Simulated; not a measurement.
# CuCO3: which magnetic order is lowest

Aim: find out whether CuCO3 carries moments, and which collinear order costs least.

Method: PBEsol; plane-wave spin-polarised DFT, collinear, default PAW files, self-consistent single point.

This is a report of a sequence of runs, with most program output left out.

In doubt: couplings from runs with rigid moments are approximate, which bears on exchange couplings and what follows from them.

## Step 1: The structure

Symmetry: Cm, No. 8, monoclinic system. The conventional cell has a = 7.933 Å, b = 4.821 Å, c = 3.092 Å, α = 90.00°, β = 98.99°, γ = 90.00°. Nearest to Cu lie 5 O at 1.98 to 2.22 Å. C has 3 O at 1.24 to 1.33 Å nearest. O has 1 C at 1.33 Å and 2 Cu at 1.98 to 2.05 Å nearest. Nearest to O lie 1 C at 1.24 Å and 1 Cu at 2.22 Å. Farther neighbours and most contacts between anions are not listed.

## Step 2: Run 1 (ferro +)

A self-consistent run from these starting moments shows which magnetic state they lead to.

All moments start parallel, the simplest order.

input.yaml

```yaml
crystal:
  lattice:
    - [3.966388, -2.410504, 0.0]
    - [3.966388, 2.410504, 0.0]
    - [-0.483072, 0.0, 3.053562]
  atoms:
    - { symbol: Cu, position: [0.436546, 0.436546, 0.462106], spin: 1.0 }
    - { symbol: C, position: [0.021464, 0.021464, 0.110588] }
    - { symbol: O, position: [0.70691, 0.171647, 0.977615] }
    - { symbol: O, position: [0.171647, 0.70691, 0.977615] }
    - { symbol: O, position: [0.153434, 0.153434, 0.387078] }
magnetization:
  spin_polarized: true
kpoints:
  mp_grid: { grid: [8, 8, 10] }
hamiltonian:
  xc: pbesol
scf:
  occupations: { method: fermi_dirac, width: 0.1 }
  lower_state_search: "off"
checkpoint:
  write: ground.run
  compress: false
  write_wavefunctions: false
  write_every: 100000
output:
  write_density: true
  write_potential: true
  elf: true
  volumetric_format: npy
```

Run with:

```sh
$ dft run input.yaml --threads 4 --pin off --max-ram 8192MiB --backend cpu --events-out ev --progress --plain --runs-dir out
```

Run time: 29 s. Hardware: 4 threads of Intel Xeon 6975P-C (Granite Rapids), shared host; peak memory 0.87 GiB; 93 s of CPU time.

Site moment by atom:

| atom | site moment (μB) |
| --- | --- |
| Cu1 | 0.471 |
| C2 | 0.000 |
| O3 | 0.077 |
| O4 | 0.077 |
| O5 | 0.026 |

The run ends ferromagnetic, with moments up to 0.471 μB.

Spin density in the ac plane of the conventional cell at fractional y = 0.000, with atoms of Cu and C and O within 0.2 Å of it.

Ten even steps from '_' (0.0 e/Å³) to '@' (1.2 e/Å³), each cell a mean:
```
____________________________________________
____________________________________________
____________________________________________
__________________##++______________________
________________..@@**______________________
__________________..________________________
____________________________________________
____________________________________________
```
Columns run along a (7.9 Å), rows up along c (3.1 Å), edges of the conventional cell, whose origin can differ from the input's. Atoms in or near the plane, at fractional coordinates: Cu at (0.44, 0.46), C at (0.02, 0.11), O at (0.15, 0.39).

Valence density in the ac plane of the conventional cell at fractional y = 0.000, with atoms of Cu and C and O within 0.2 Å of it. It is the smooth field of the valence electrons, not physical close to the nuclei.

Values in e/Å³, 5 rows by 16 columns, each cell a mean:
```
 1  0  0  0  0  0  0  0  0  0  0  0  0  0  0  1
 0  0  1  0  0  0  2  4  1  0  0  0  0  0  0  0
 0  2  5  3  0  1 24 38  3  0  0  0  0  0  0  0
 1  3  5  2  0  1  6  6  1  0  0  0  0  0  0  0
 2  1  1  0  0  0  0  0  0  0  0  0  0  0  0  1
```
Columns run along a (7.9 Å), rows up along c (3.1 Å), edges of the conventional cell, whose origin can differ from the input's. Atoms in or near the plane, at fractional coordinates: Cu at (0.44, 0.46), C at (0.02, 0.11), O at (0.15, 0.39).

ELF in the ac plane of the conventional cell at fractional y = 0.000, with atoms of Cu and C and O within 0.2 Å of it. It is the smooth field of the valence electrons, not physical close to the nuclei.

Ten even steps from '0' (0.00) to '9' (0.82), each cell a mean:
```
5541000000000000000024
2211210001110000000012
0258851123321100000000
2699982148732100000000
6875892149732100000013
7986882134321000000035
1598741111110000000144
2476310000000000000134
```
Columns run along a (7.9 Å), rows up along c (3.1 Å), edges of the conventional cell, whose origin can differ from the input's. Atoms in or near the plane, at fractional coordinates: Cu at (0.44, 0.46), C at (0.02, 0.11), O at (0.15, 0.39).

## Step 3: Start 2: antiferro q=(0,0,1/2) +−

Wavevectors q are in fractions of the reciprocal vectors of the first cell as typed.

Now an order with opposed moments, at the same cutoff and smearing.

The cell is doubled to 10 atoms to hold this order.

input.yaml, the sections that differ from step 2:

```yaml
crystal:
  lattice:
    - [3.966388, -2.410504, 0.0]
    - [3.966388, 2.410504, 0.0]
    - [-0.966144, 0.0, 6.107124]
  atoms:
    - { symbol: Cu, position: [0.436546, 0.436546, 0.231053], spin: 1.0 }
    - { symbol: Cu, position: [0.436546, 0.436546, 0.731053], spin: -1.0 }
    - { symbol: C, position: [0.021464, 0.021464, 0.055294] }
    - { symbol: C, position: [0.021464, 0.021464, 0.555294] }
    - { symbol: O, position: [0.70691, 0.171647, 0.4888075] }
    - { symbol: O, position: [0.70691, 0.171647, 0.9888075] }
    - { symbol: O, position: [0.171647, 0.70691, 0.4888075] }
    - { symbol: O, position: [0.171647, 0.70691, 0.9888075] }
    - { symbol: O, position: [0.153434, 0.153434, 0.193539] }
    - { symbol: O, position: [0.153434, 0.153434, 0.693539] }
kpoints:
  mp_grid: { grid: [8, 8, 5] }
# magnetization, hamiltonian, scf, checkpoint: as in step 2
# output: removed
```

Elapsed: 51 s, on 4 threads; peak memory 1.1 GiB.

Site moment by atom:

| atom | site moment (μB) |
| --- | --- |
| Cu1 | 0.451 |
| Cu2 | -0.451 |
| C3 | -0.002 |
| C4 | 0.002 |
| O5 | -0.028 |
| O6 | 0.028 |
| O7 | -0.028 |
| O8 | 0.028 |
| O9 | -0.006 |
| O10 | 0.006 |

The run ends antiferromagnetic, with moments up to 0.451 μB, 1.06 meV an atom above the first run in free energy.

## Step 4: Start 3: antiferro q=(0,1/2,0) +−

The density is converged from the given moments; the state reached depends on that start.

The cell is doubled to 10 atoms to hold this order.

This run holds the same structure in another cell (b 4.641 → 9.283 Å, c 6.183 → 3.092 Å).

input.yaml, the sections that differ from step 3:

```yaml
crystal:
  lattice:
    - [3.966388, -2.410504, 0.0]
    - [7.932776, 4.821008, 0.0]
    - [-0.483072, 0.0, 3.053562]
  atoms:
    - { symbol: Cu, position: [0.436546, 0.218273, 0.462106], spin: 1.0 }
    - { symbol: Cu, position: [0.436546, 0.718273, 0.462106], spin: -1.0 }
    - { symbol: C, position: [0.021464, 0.010732, 0.110588] }
    - { symbol: C, position: [0.021464, 0.510732, 0.110588] }
    - { symbol: O, position: [0.70691, 0.0858235, 0.977615] }
    - { symbol: O, position: [0.70691, 0.5858235, 0.977615] }
    - { symbol: O, position: [0.171647, 0.353455, 0.977615] }
    - { symbol: O, position: [0.171647, 0.853455, 0.977615] }
    - { symbol: O, position: [0.153434, 0.076717, 0.387078] }
    - { symbol: O, position: [0.153434, 0.576717, 0.387078] }
kpoints:
  mp_grid: { grid: [8, 4, 10] }
# magnetization, hamiltonian, scf, checkpoint: as in step 3
```

Elapsed: 27 s, on 4 threads; peak memory 1.3 GiB.

Site moment by atom:

| atom | site moment (μB) |
| --- | --- |
| Cu1 | 0.506 |
| Cu2 | -0.506 |
| C3 | 0.000 |
| C4 | 0.000 |
| O5 | 0.070 |
| O6 | -0.070 |
| O7 | 0.068 |
| O8 | -0.068 |
| O9 | 0.002 |
| O10 | -0.002 |

The run ends antiferromagnetic, with moments up to 0.506 μB, 4.86 meV an atom below the first run in free energy.

## Step 5: Order 4, typed as antiferro q=(1/2,1/2,0) +−

This order needs a doubled cell of 10 atoms.

This run holds the same structure in another cell (a 4.641 → 9.283 Å, b 9.283 → 7.933 Å, α 97.7 → 99.0°, γ 62.6 → 31.3°).

input.yaml, the sections that differ from step 4:

```yaml
crystal:
  lattice:
    - [7.932776, -4.821008, 0.0]
    - [7.932776, 0.0, 0.0]
    - [-0.483072, 0.0, 3.053562]
  atoms:
    - { symbol: Cu, position: [0.0, 0.436546, 0.462106], spin: 1.0 }
    - { symbol: Cu, position: [0.5, 0.436546, 0.462106], spin: -1.0 }
    - { symbol: C, position: [0.0, 0.021464, 0.110588] }
    - { symbol: C, position: [0.5, 0.021464, 0.110588] }
    - { symbol: O, position: [0.2676315, 0.171647, 0.977615] }
    - { symbol: O, position: [0.7676315, 0.171647, 0.977615] }
    - { symbol: O, position: [0.7323685, 0.70691, 0.977615] }
    - { symbol: O, position: [0.2323685, 0.70691, 0.977615] }
    - { symbol: O, position: [0.0, 0.153434, 0.387078] }
    - { symbol: O, position: [0.5, 0.153434, 0.387078] }
kpoints:
  mp_grid: { grid: [4, 8, 10] }
# magnetization, hamiltonian, scf, checkpoint: as in step 4
```

Elapsed: 20 s, on 4 threads; peak memory 1.1 GiB; 79 s of CPU time.

The run ends antiferromagnetic, with moments up to 0.412 μB, 1.23 meV an atom above the first run in free energy.

## Step 6: Ranking

Lowest of the starts tried; no proof of the ground state. Ranking, by row:

| typed order | final state | order kept | energy over the lowest (meV an atom) | energy (meV a magnetic atom) | largest moment (μB) | net moment (μB a cell) | atoms |
| --- | --- | --- | --- | --- | --- | --- | --- |
| antiferro q=(0,1/2,0) +- | antiferromagnetic | yes | 0 | 0 | 0.506 | 0 | 10 |
| ferro + | ferromagnetic | yes | 4.856 | 24.28 | 0.471 | 0.74 | 5 |
| antiferro q=(0,0,1/2) +- | antiferromagnetic | yes | 5.912 | 29.56 | 0.451 | 0 | 10 |
| antiferro q=(1/2,1/2,0) +- | antiferromagnetic | yes | 6.086 | 30.43 | 0.412 | 0 | 10 |

## Step 7: Check by the couplings

Couplings from a run on the lowest state (rigid moments), for some of the shells:

| pair | distance (Å) | mean J (meV) | range within the shell (meV) |
| --- | --- | --- | --- |
| Cu–Cu | 3.09 | -2.52 | 0 |
| Cu–Cu | 4.64 | 0.188 | 0.011 |
| Cu–Cu | 4.82 | -6.50 | 0 |
| Cu–Cu | 5.22 | 0.323 | 0.0052 |
| Cu–Cu | 5.73 | 0.279 | 0 |
| Cu–Cu | 5.91 | 0.0322 | 0 |
| Cu–Cu | 6.18 | 0.0519 | 0 |
| Cu–Cu | 7.22 | -0.00487 | 0 |

With E = −Σ J e·e over ordered pairs, summed pair by pair out to 11.82 Å, the orders cost (meV a magnetic atom):

| typed order | self-consistent | from the couplings |
| --- | --- | --- |
| antiferro q=(0,1/2,0) +- | 0.0 | 0.0 |
| ferro + | 24.3 | 21.9 |
| antiferro q=(0,0,1/2) +- | 29.6 | 15.7 |
| antiferro q=(1/2,1/2,0) +- | 30.4 | 25.7 |

## Step 8: Results

```
lowest state found                : antiferromagnetic (typed antiferro q=(0,1/2,0) +−)
largest site moment in that state : 0.506 μB
net moment a cell in that state   : 0 μB
next state                        : ferromagnetic, 24.3 meV a magnetic atom higher
```

Of the runs that finished, the antiferromagnetic state from the start «antiferro q=(0,1/2,0) +−» lies lowest, with moments up to 0.506 μB, 24 meV a magnetic atom below the next, a ferromagnetic state. A coupling run on the lowest state with moments reads a negative rotation (-26 meV a cell at q = (0.12, 0.25, -0.50) of its cell, a point of a coarse mesh), so another order, collinear or not, may lie lower; for orders in the ranking the self-consistent energies outweigh this reading. The couplings rank the orders otherwise than the self-consistent runs; why was not tested. These are free energies at a smearing of 0.1 eV.

Caveats: Only free energies at a smearing of 0.1 eV are compared; with states at the Fermi level the differences shift at zero width. Only the starts of this study were tried; further patterns, canted and longer-period orders are not in the ranking. The cell is a computed entry of a database, at its computed volume; whether it is the phase that this substance takes at low temperature was not checked, so the results belong to this structure alone. The program's own search for lower states was off in the run that this rests on.

[Logs and program files are shortened in this print: banners, set-up blocks, solver, clock and traceback lines can be left out without a mark of their own.]

[Logs are printed without paths, hosts, clocks, repeated set-up lines and the standing remarks that a program may print on its own settings, such as how far it seeks lower states.]

[Hosts, paths, dates, database ids (printed as entryN), source tags and the programs' standing remarks are cut or masked in the printed files.]

[Where a cell is said to come from a database of computed structures, the database is the Materials Project.]
